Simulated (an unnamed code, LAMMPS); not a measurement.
## Glassy 74SiO2-21Na2O-5TiO2 (mol %) (117 atoms): cost and accuracy of settings

One fixed geometry of glassy 74SiO2-21Na2O-5TiO2 (mol %) (117 atoms) is solved on a ladder of settings. A setting counts as converged where the r.m.s. difference of forces stays under 1 % of the r.m.s. force.

Method: Kohn-Sham DFT, PBE, PAW (set soft_2), plane waves, in the unnamed code.

Most raw output is cut from this account.

## 1. The structure

The cell holds 117 atoms: 29 Si, 16 Na, 2 Ti and 70 O. Its edges and angles: a = 11.774 Å, b = 11.774 Å, c = 11.774 Å, α = 90.0°, β = 90.0°, γ = 90.0°. 117 atoms (29 Si, 16 Na, 2 Ti, 70 O) placed at random at 2.42 g/cm³, melted at 4000 K for 10 ps at fixed volume with the Morse and Coulomb pair potential with partial charges (Pedone, Malavasi, Menziani, Cormack and Segre, J. Phys. Chem. B 110, 11780 (2006)). Quenched from 4000 K to 300 K at 8 K/ps and fixed volume, held 10 ps at zero pressure, then minimised at fixed cell.

Limits known from the start: The quench rate of 8 K/ps is orders of magnitude faster than experiment, which tends to freeze in extra defects. The network of bonds at the start is that of the classical potential that made the cell, and needn't be the one that DFT or experiment would give. Only the Γ point is sampled in the main run, in a cell whose shortest periodic width is 12 Å.

## 2. How the cell was made

A classical potential makes the cell, at a small fraction of what the same run would cost in DFT.

This step: classical MD, Morse and Coulomb pair potential with partial charges (Pedone, Malavasi, Menziani, Cormack and Segre, J. Phys. Chem. B 110, 11780 (2006)) (LAMMPS 22 Jul 2025 - Update 4).

Contents of in.lmp:

```
# melt-quench of Si29Na16Ti2O70
units metal
atom_style charge
boundary p p p
region box block 0 11.8106 0 11.8106 0 11.8106
create_box 4 box
mass 1 28.0850   # Si
mass 2 22.9898   # Na
mass 3 47.8670   # Ti
mass 4 15.9990   # O
create_atoms 1 random 29 735690 NULL overlap 1.5 maxtry 2000
create_atoms 2 random 16 735697 NULL overlap 1.5 maxtry 2000
create_atoms 3 random 2 735704 NULL overlap 1.5 maxtry 2000
create_atoms 4 random 70 735711 NULL overlap 1.5 maxtry 2000
pair_style hybrid/overlay pedone 5.5 coul/long 8.0
pair_coeff * * coul/long
pair_coeff 1 4 pedone 0.340554 2.006700 2.100000 1   # Si-O
pair_coeff 2 4 pedone 0.023363 1.763867 3.006315 5   # Na-O
pair_coeff 3 4 pedone 0.024235 2.254703 2.708943 1   # Ti-O
pair_coeff 4 4 pedone 0.042395 1.379316 3.618701 22   # O-O
set type 1 charge 2.4
set type 2 charge 0.6
set type 3 charge 2.4
set type 4 charge -1.2
kspace_style pppm 1.0e-4
neigh_modify delay 0 every 1 check yes
thermo_style custom step time temp pe press density
thermo_modify norm yes
timestep 0.002
thermo 100
min_style cg
minimize 1e-4 1e-4 200 2000
reset_timestep 0
velocity all create 4000 735691 mom yes dist gaussian
# [... 14 lines left out ...]
thermo 1666
fix md all npt temp 300 300 0.2 iso 0 0 2
run 5000 post no
unfix md
thermo 100
min_style cg
minimize 0 1e-3 2000 20000
write_dump all custom glass.dump id type xs ys zs modify sort id
```

The run is started by

```console
$ lmp -in in.lmp -log none -nocite
```

## 3. Plane-wave single point

This run is the reference for what follows, at a cutoff of 420 eV.

Contents of input.yaml:

```yaml
crystal:
  lattice:
    - [11.77391, 0.0, 0.0]
    - [0.0, 11.77391, 0.0]
    - [0.0, 0.0, 11.77391]
  atoms:
    - { symbol: Si, position: [0.26874, 0.97354, 0.16403] }
    - { symbol: Si, position: [0.57297, 0.56437, 0.39304] }
    - { symbol: Si, position: [0.7811, 0.63945, 0.10448] }
    - { symbol: Si, position: [0.74815, 0.20479, 0.57994] }
    - { symbol: Si, position: [0.79276, 0.46574, 0.51745] }
    - { symbol: Si, position: [0.95432, 0.40158, 0.89542] }
    - { symbol: Si, position: [0.97286, 0.14834, 0.859] }
    - { symbol: Si, position: [0.77723, 0.06798, 0.1793] }
    - { symbol: Si, position: [0.44296, 0.65675, 0.60961] }
    - { symbol: Si, position: [0.06134, 0.28058, 0.35301] }
    - { symbol: Si, position: [0.86422, 0.95274, 0.57708] }
    - { symbol: Si, position: [0.77915, 0.56333, 0.76714] }
    - { symbol: Si, position: [0.53784, 0.48973, 0.79392] }
    - { symbol: Si, position: [0.48984, 0.37678, 0.21993] }
    - { symbol: Si, position: [0.01581, 0.94164, 0.17777] }
    - { symbol: Si, position: [0.52656, 0.9145, 0.60204] }
    - { symbol: Si, position: [0.05315, 0.51096, 0.4648] }
    - { symbol: Si, position: [0.16125, 0.56933, 0.91571] }
    - { symbol: Si, position: [0.99428, 0.75814, 0.97957] }
    - { symbol: Si, position: [0.3963, 0.14209, 0.31417] }
    - { symbol: Si, position: [0.30163, 0.90793, 0.90048] }
    - { symbol: Si, position: [0.36385, 0.42152, 0.9884] }
    - { symbol: Si, position: [0.62856, 0.05938, 0.40853] }
    - { symbol: Si, position: [0.83191, 0.82579, 0.80556] }
    - { symbol: Si, position: [0.6795, 0.86803, 0.02259] }
    - { symbol: Si, position: [0.53486, 0.9788, 0.85294] }
    - { symbol: Si, position: [0.71062, 0.18198, 0.84682] }
    - { symbol: Si, position: [0.3194, 0.09286, 0.57011] }
    - { symbol: Si, position: [0.17973, 0.65529, 0.65995] }
    - { symbol: Na, position: [0.9296, 0.03143, 0.38469] }
    - { symbol: Na, position: [0.47909, 0.68251, 0.95258] }
    - { symbol: Na, position: [0.13553, 0.97709, 0.4193] }
    - { symbol: Na, position: [0.20161, 0.20936, 0.08278] }
    - { symbol: Na, position: [0.98408, 0.22536, 0.1282] }
    - { symbol: Na, position: [0.9289, 0.72874, 0.38259] }
    - { symbol: Na, position: [0.4392, 0.23411, 0.79744] }
    - { symbol: Na, position: [0.40511, 0.3632, 0.56833] }
    - { symbol: Na, position: [0.94195, 0.49559, 0.23106] }
    - { symbol: Na, position: [0.46701, 0.82876, 0.32201] }
    - { symbol: Na, position: [0.16678, 0.74056, 0.30301] }
    - { symbol: Na, position: [0.74597, 0.30004, 0.32388] }
    - { symbol: Na, position: [0.22897, 0.16231, 0.84306] }
    - { symbol: Na, position: [0.73651, 0.79587, 0.33201] }
    - { symbol: Na, position: [0.21976, 0.47668, 0.22123] }
    - { symbol: Na, position: [0.07124, 0.20052, 0.60031] }
    - { symbol: Ti, position: [0.73502, 0.34773, 0.06435] }
    - { symbol: Ti, position: [0.11013, 0.93961, 0.69466] }
    - { symbol: O, position: [0.4276, 0.00949, 0.59146] }
    - { symbol: O, position: [0.83599, 0.12829, 0.87577] }
    - { symbol: O, position: [0.26898, 0.52146, 0.98173] }
    - { symbol: O, position: [0.1036, 0.67973, 0.97283] }
    - { symbol: O, position: [0.19237, 0.9384, 0.82931] }
    - { symbol: O, position: [0.96059, 0.81145, 0.85637] }
    - { symbol: O, position: [0.31933, 0.3042, 0.94622] }
    - { symbol: O, position: [0.02519, 0.07338, 0.76035] }
    - { symbol: O, position: [0.60879, 0.09239, 0.8668] }
    - { symbol: O, position: [0.66328, 0.52981, 0.82795] }
    - { symbol: O, position: [0.88745, 0.67517, 0.01655] }
    - { symbol: O, position: [0.97414, 0.28672, 0.82074] }
    - { symbol: O, position: [0.40487, 0.41295, 0.11956] }
    - { symbol: O, position: [0.76846, 0.19256, 0.13047] }
    - { symbol: O, position: [0.06073, 0.15991, 0.40739] }
    - { symbol: O, position: [0.90825, 0.02766, 0.18339] }
    - { symbol: O, position: [0.21245, 0.0173, 0.60242] }
    - { symbol: O, position: [0.29049, 0.93774, 0.03454] }
    - { symbol: O, position: [0.06853, 0.46628, 0.92609] }
    - { symbol: O, position: [0.13524, 0.00572, 0.17177] }
    - { symbol: O, position: [0.72756, 0.06359, 0.31154] }
    - { symbol: O, position: [0.6098, 0.34481, 0.16476] }
    - { symbol: O, position: [0.76768, 0.52572, 0.63619] }
    - { symbol: O, position: [0.76412, 0.87, 0.91483] }
    - { symbol: O, position: [0.6887, 0.28918, 0.92661] }
    - { symbol: O, position: [0.68806, 0.7418, 0.0745] }
    - { symbol: O, position: [0.71682, 0.2059, 0.71114] }
    - { symbol: O, position: [0.56202, 0.89682, 0.96081] }
    - { symbol: O, position: [0.52857, 0.38635, 0.71361] }
    - { symbol: O, position: [0.13871, 0.78333, 0.66695] }
    - { symbol: O, position: [0.48348, 0.78692, 0.58762] }
    [... 33 atom lines left out ...]
    - { symbol: O, position: [0.51343, 0.06952, 0.33697] }
    - { symbol: O, position: [0.5076, 0.47812, 0.3085] }
    - { symbol: O, position: [0.49576, 0.57933, 0.50789] }
    - { symbol: O, position: [0.02081, 0.87224, 0.29167] }
    - { symbol: O, position: [0.58776, 0.68404, 0.34157] }
    - { symbol: O, position: [0.8307, 0.65592, 0.22596] }
kpoints:
  mp_grid: { grid: [1, 1, 1] }
hamiltonian:
  xc: pbe
scf:
  occupations: { method: fixed }
output:
  forces: true
  stress: true
  populations: true
  dos:
    method: { smearing: { sigma: 0.1 } }
    de: 0.1
    projected: { site_lists: { Na: [Na], O: [O], Si: [Si], Ti: [Ti] } }
  eigenvalues: true
  write_density: true
  write_potential: true
  volumetric_format: npy
```

The run is started by

```console
$ dft run input.yaml --threads 8 --pin off --max-ram 15872MiB --backend cpu --events-out ev --progress --plain --runs-dir out
```

Wall time 6.5 s (8 threads of AMD EPYC 9R45, shared host); peak memory 2.5 GiB.

The run gave:

- free energy: -87060.0429 eV
- free energy per atom: -744.1029 eV/atom
- SCF cycles: 11
- pressure: 5.092 GPa
- r.m.s. force component: 0.8363 eV/Å
- longest force: 2.836 eV/Å
- Fermi energy: 4.259 eV
- gap (highest filled to lowest empty level): 1.297 eV
- spilling of the projection: 0.01028

The r.m.s. force component of 0.84 eV/Å and the pressure of 5.1 GPa set the scale for the differences below.

## 4. Accuracy high

The program's preset is set to high. The cutoff stays at 420 eV, so this doesn't test the plane-wave basis.

input.yaml, the sections that differ from step 3:

```yaml
output:
  forces: true
  stress: true
  populations: true
  dos:
    method: { smearing: { sigma: 0.08 } }
    de: 0.1
    projected: { site_lists: { Na: [Na], O: [O], Si: [Si], Ti: [Ti] } }
  eigenvalues: true
accuracy: high
# crystal, kpoints, hamiltonian, scf: as in step 3
```

Wall time 7.1 s (8 threads); peak memory 2.6 GiB.

Forces differ from the reference by 0.009 meV/Å r.m.s., 0.0011 % of their size, well within a tolerance of 1 %.

## 5. Cutoff 500 eV

The basis is enlarged, to see how much basis error the reference still holds. It goes from 420 to 500 eV.

Changes to input.yaml since step 4:

```diff
@@ -18,3 +18,3 @@
   dos:
-    method: { smearing: { sigma: 0.08 } }
+    method: { smearing: { sigma: 0.1 } }
     de: 0.1
@@ -22,2 +22,3 @@
   eigenvalues: true
-accuracy: high
+basis:
+  ecutwfc: "500 eV"
```

Wall time 7.7 s (8 threads); peak memory 3.1 GiB; 55 s of CPU time.

Forces differ from the reference by 0.41 meV/Å r.m.s., 0.049 % of their size, well within a tolerance of 1 %; the energy by -3.0 meV/atom.

## 6. Functional r2SCAN (500 eV)

The meta-GGA r2SCAN uses the kinetic energy density as well as the density and its gradient. Besides, the cutoff goes from 420 to 500 eV.

This step: Kohn-Sham DFT, r2SCAN, PAW (set soft_2), plane waves (unnamed code).

input.yaml, the sections that differ from step 5:

```yaml
hamiltonian:
  xc: r2scan
output:
  forces: true
  stress: true
  populations: true
  dos:
    method: { smearing: { sigma: 0.08 } }
    de: 0.1
    projected: { site_lists: { Na: [Na], O: [O], Si: [Si], Ti: [Ti] } }
  eigenvalues: true
# crystal, kpoints, scf: as in step 5
# basis: removed
```

It took 14 s on 8 threads; peak memory 5 GiB; 1.7 min of CPU time.

Forces differ from the reference by 129 meV/Å r.m.s., 15 % of their size; the pressure by -4.2 GPa and the gap by +0.28 eV. It took 14 s and 11 cycles; the reference's time can't be set against it, since the two runs asked for unlike analyses.

## 7. Dispersion D4

Semilocal functionals miss long-range dispersion, so a term for it is added. Such a term doesn't depend on the density, so the levels stay.

This step: Kohn-Sham DFT, PBE+D4, PAW (set soft_2), plane waves (unnamed code).

Changes to input.yaml since step 6:

```diff
@@ -10,3 +10,4 @@
 hamiltonian:
-  xc: r2scan
+  xc: pbe
+  dispersion: d4
 scf:
```

Elapsed: 6.3 s, on 8 threads; peak memory 2.5 GiB.

The program notes that the dispersion model switches parameters near this geometry.

Forces differ from the reference by 336 meV/Å r.m.s., 40 % of their size; the pressure by +0.26 GPa. The program warns that the dispersion model switches parameters near this geometry, so part of the change in forces and pressure may be an artefact.

## 8. Spin polarised

Spin is switched on, but no starting moments are typed.

This step: Kohn-Sham DFT, PBE, PAW (set soft_2), plane waves (unnamed code).

input.yaml, the sections that differ from step 7:

```yaml
hamiltonian:
  xc: pbe
output:
  forces: true
  stress: true
  populations: intrinsic
  dos:
    method: { smearing: { sigma: 0.15 } }
    de: 0.1
    projected: { site_lists: { Na: [Na], O: [O], Si: [Si], Ti: [Ti] } }
  eigenvalues: true
magnetization:
  spin_polarized: true
# crystal, kpoints, scf: as in step 7
```

Run time: 32 s. Hardware: 8 threads; peak memory 3.7 GiB; 4 min of CPU time.

The program notes that spin was on with no starting moments.

Forces differ from the reference by 0.013 meV/Å r.m.s., 0.0016 % of their size. It took 32 s and 15 cycles; the reference's time can't be set against it, since the two runs asked for unlike analyses. The run ended on the unpolarised solution; from a start without moments that doesn't show that none is preferred.

Read from the output:

```yaml
free_energy: -87060.0429 eV
free_energy_per_atom: -744.1029 eV/atom
scf_cycles: 15
pressure: 5.092 GPa
r_m_s_force_component: 0.8363 eV/Å
longest_force: 2.836 eV/Å
fermi_energy: 4.259 eV
spacing_of_highest_filled_and_lowest_empty_level: 1.297 eV
```

Length of the force by element:

```tsv
element	coordination	atoms	mean length of the force (eV/Å)	spread	least	most
Na	all	16	0.373	0.151	0.168	0.606
O	all	70	1.41	0.599	0.360	2.84
Si	all	29	1.52	0.554	0.388	2.72
Ti	all	2	1.26	0.270	0.986	1.53
```

Intrinsic-atomic-orbital charges by element:

```tsv
element	coordination	atoms	mean charge (e)	spread	least	most
Na	all	16	0.805	0.0149	0.781	0.836
O	all	70	-0.935	0.0891	-1.15	-0.747
Si	all	29	1.72	0.0549	1.56	1.79
Ti	all	2	1.42	0.0152	1.41	1.44
```

States in the cell by windows of 1 eV, zero at the Fermi level; the larger projections on atomic orbitals stand beside the total:

```tsv
from (eV)	to (eV)	total up	total down	O p	Si p	O s
-18	-17	9.3	9.3	0.4	2.3	14.5
-17	-16	4.2	4.2	0.2	1.2	6.6
-16	-15	0.6	0.6	0.0	0.2	1.0
-15	-12	0.0	0.0	0.0	0.0	0.0
-12	-11	3.7	3.7	4.9	0.3	0.3
-11	-10	6.3	6.3	8.5	0.8	0.6
-10	-9	7.0	7.0	9.8	1.4	0.6
-9	-8	11.6	11.6	17.2	3.6	0.6
-8	-7	16.2	16.2	25.0	6.0	0.3
-7	-6	9.8	9.8	14.9	2.3	0.5
-6	-5	27.0	27.0	45.2	4.3	2.1
-5	-4	36.2	36.2	64.2	3.3	1.7
-4	-3	36.2	36.2	66.4	2.2	1.0
-3	-2	31.2	31.2	58.8	1.3	0.5
-2	-1	18.1	18.1	34.2	0.8	0.2
-1	0	6.4	6.4	12.2	0.3	0.0
0	1	0.5	0.5	0.9	0.0	0.0
1	2	3.0	3.0	0.9	0.1	0.1
2	3	5.0	5.0	1.4	0.2	0.5
3	4	4.3	4.3	0.9	0.6	1.0
4	5	7.0	7.0	1.3	2.0	1.8
```

With fixed occupations the program's Fermi level is the highest filled level; weight inside the gap is the broadening of levels at its edges.

Between -26 and -18 eV lie 208 more states.

The stored curve holds about 656 of the 704 electrons; the rest, give or take the few that broadening carries across the Fermi level, lie in deeper levels below its range.

The levels nearest the highest filled one (over half full), pooled over k-points and spins:

```tsv
level less the highest filled one (eV)	occupation
-0.544	1
-0.544	1
-0.467	1
-0.467	1
0	1
0	1
1.30	0
1.30	0
1.51	0
1.51	0
1.71	0
1.71	0
```

## 9. Support functions low

With localised support functions most steps grow linearly with size, though the diagonalisation grows faster unless the density matrix is cut; this run measures error and cost at this size.

This step: Kohn-Sham DFT, PBE, PAW (set soft_2), localised support functions (low) (unnamed code).

input.yaml, the sections that differ from step 8:

```yaml
scf:
  occupations: { method: fixed }
  eigensolver: { kind: { support_functions: { accuracy: low } } }
  max_iter: 150
output:
  forces: true
  stress: true
  populations: true
  dos:
    method: { smearing: { sigma: 0.08 } }
    de: 0.1
    projected: { site_lists: { Na: [Na], O: [O], Si: [Si], Ti: [Ti] } }
  eigenvalues: true
# crystal, kpoints, hamiltonian: as in step 8
# magnetization: removed
```

It took 45 s on 8 threads; peak memory 4.5 GiB; 5.7 min of CPU time.

The program notes that the band table was not solved further than the SCF left it and it switched symmetry off.

Keys that differ from the reference: support_functions.accuracy = "low" and scf.max_iter = 150.

Forces differ from the reference by 0.69 meV/Å r.m.s., 0.083 % of their size, well within a tolerance of 1 %; the energy by -4.6 meV/atom. It took 45 s and 14 cycles; the reference's time can't be set against it, since the two runs asked for unlike analyses.

## 10. Own harder PAW set (930 eV)

The potentials are swapped, which tests an error that a higher cutoff doesn't remove. Both sets freeze the same number of core electrons. Besides, the cutoff goes from 420 to 930 eV.

This step: Kohn-Sham DFT, PBE, PAW (dft set), plane waves (unnamed code).

input.yaml, the sections that differ from step 9:

```yaml
hamiltonian:
  xc: pbe
  pseudopotentials: { kind: paw, source: dft }
scf:
  occupations: { method: fixed }
output:
  forces: true
  stress: true
  populations: true
  dos:
    method: { smearing: { sigma: 0.1 } }
    de: 0.1
    projected: { site_lists: { Na: [Na], O: [O], Si: [Si], Ti: [Ti] } }
  eigenvalues: true
# crystal, kpoints: as in step 9
```

The job ended after 21 s (8 threads; peak memory 7.5 GiB).

Keys that differ from the reference: hamiltonian.pseudopotentials.kind = "paw" and hamiltonian.pseudopotentials.source = "dft".

Forces differ from the reference by 5.1 meV/Å r.m.s., 0.60 % of their size; the pressure by -0.064 GPa. It took 21 s and 15 cycles; the reference's time can't be set against it, since the two runs asked for unlike analyses.

## 11. K-mesh 2×2×2

Large cells are often run on few k-points; this run checks whether the reference had enough.

This step: Kohn-Sham DFT, PBE, PAW (set soft_2), plane waves (unnamed code).

input.yaml, the sections that differ from step 10:

```yaml
kpoints:
  mp_grid: { grid: [2, 2, 2] }
hamiltonian:
  xc: pbe
output:
  forces: true
  stress: true
  populations: intrinsic
  dos:
    method: { smearing: { sigma: 0.1 } }
    de: 0.1
    projected: { site_lists: { Na: [Na], O: [O], Si: [Si], Ti: [Ti] } }
  eigenvalues: true
# crystal, scf: as in step 10
```

It took 60 s on 8 threads; peak memory 12 GiB.

The program notes that it cut back its work space to fit the memory limit.

Forces differ from the reference by 1.9 meV/Å r.m.s., 0.23 % of their size, well within a tolerance of 1 %; the energy by -0.21 meV/atom and the gap by -0.0094 eV. It took 60 s and 11 cycles; the reference's time can't be set against it, since the two runs asked for unlike analyses.

## 12. A changed input

The input is spoilt on purpose; the run shows how that looks.

input.yaml, the sections that differ from step 11:

```yaml
kpoints:
  mp_grid: { grid: [1, 1, 1] }
scf:
  occupations: { method: fixed }
  max_iter: 60
output:
  forces: true
magnetization:
  spin_polarized: many
# crystal, hamiltonian: as in step 11
```

It took 0.02 s on 8 threads; peak memory 0.03 GiB.

The run ended with an error.

The program's message: “Error: YAML parse error: error: line 134 column 19: invalid boolean (strict mode expects true/false)”

The fault in the input: a value that the key doesn't take (magnetization.spin_polarized = "many"). The fix is to take out magnetization.spin_polarized.

(Part 1 of 2 ends here.)

[Logs are printed without paths, hosts, clocks, repeated set-up lines and the standing remarks that a program may print on its own settings, such as how far it seeks lower states.]

[Hosts, paths, dates, database ids (printed as entryN), source tags and the programs' standing remarks are cut or masked in the printed files.]
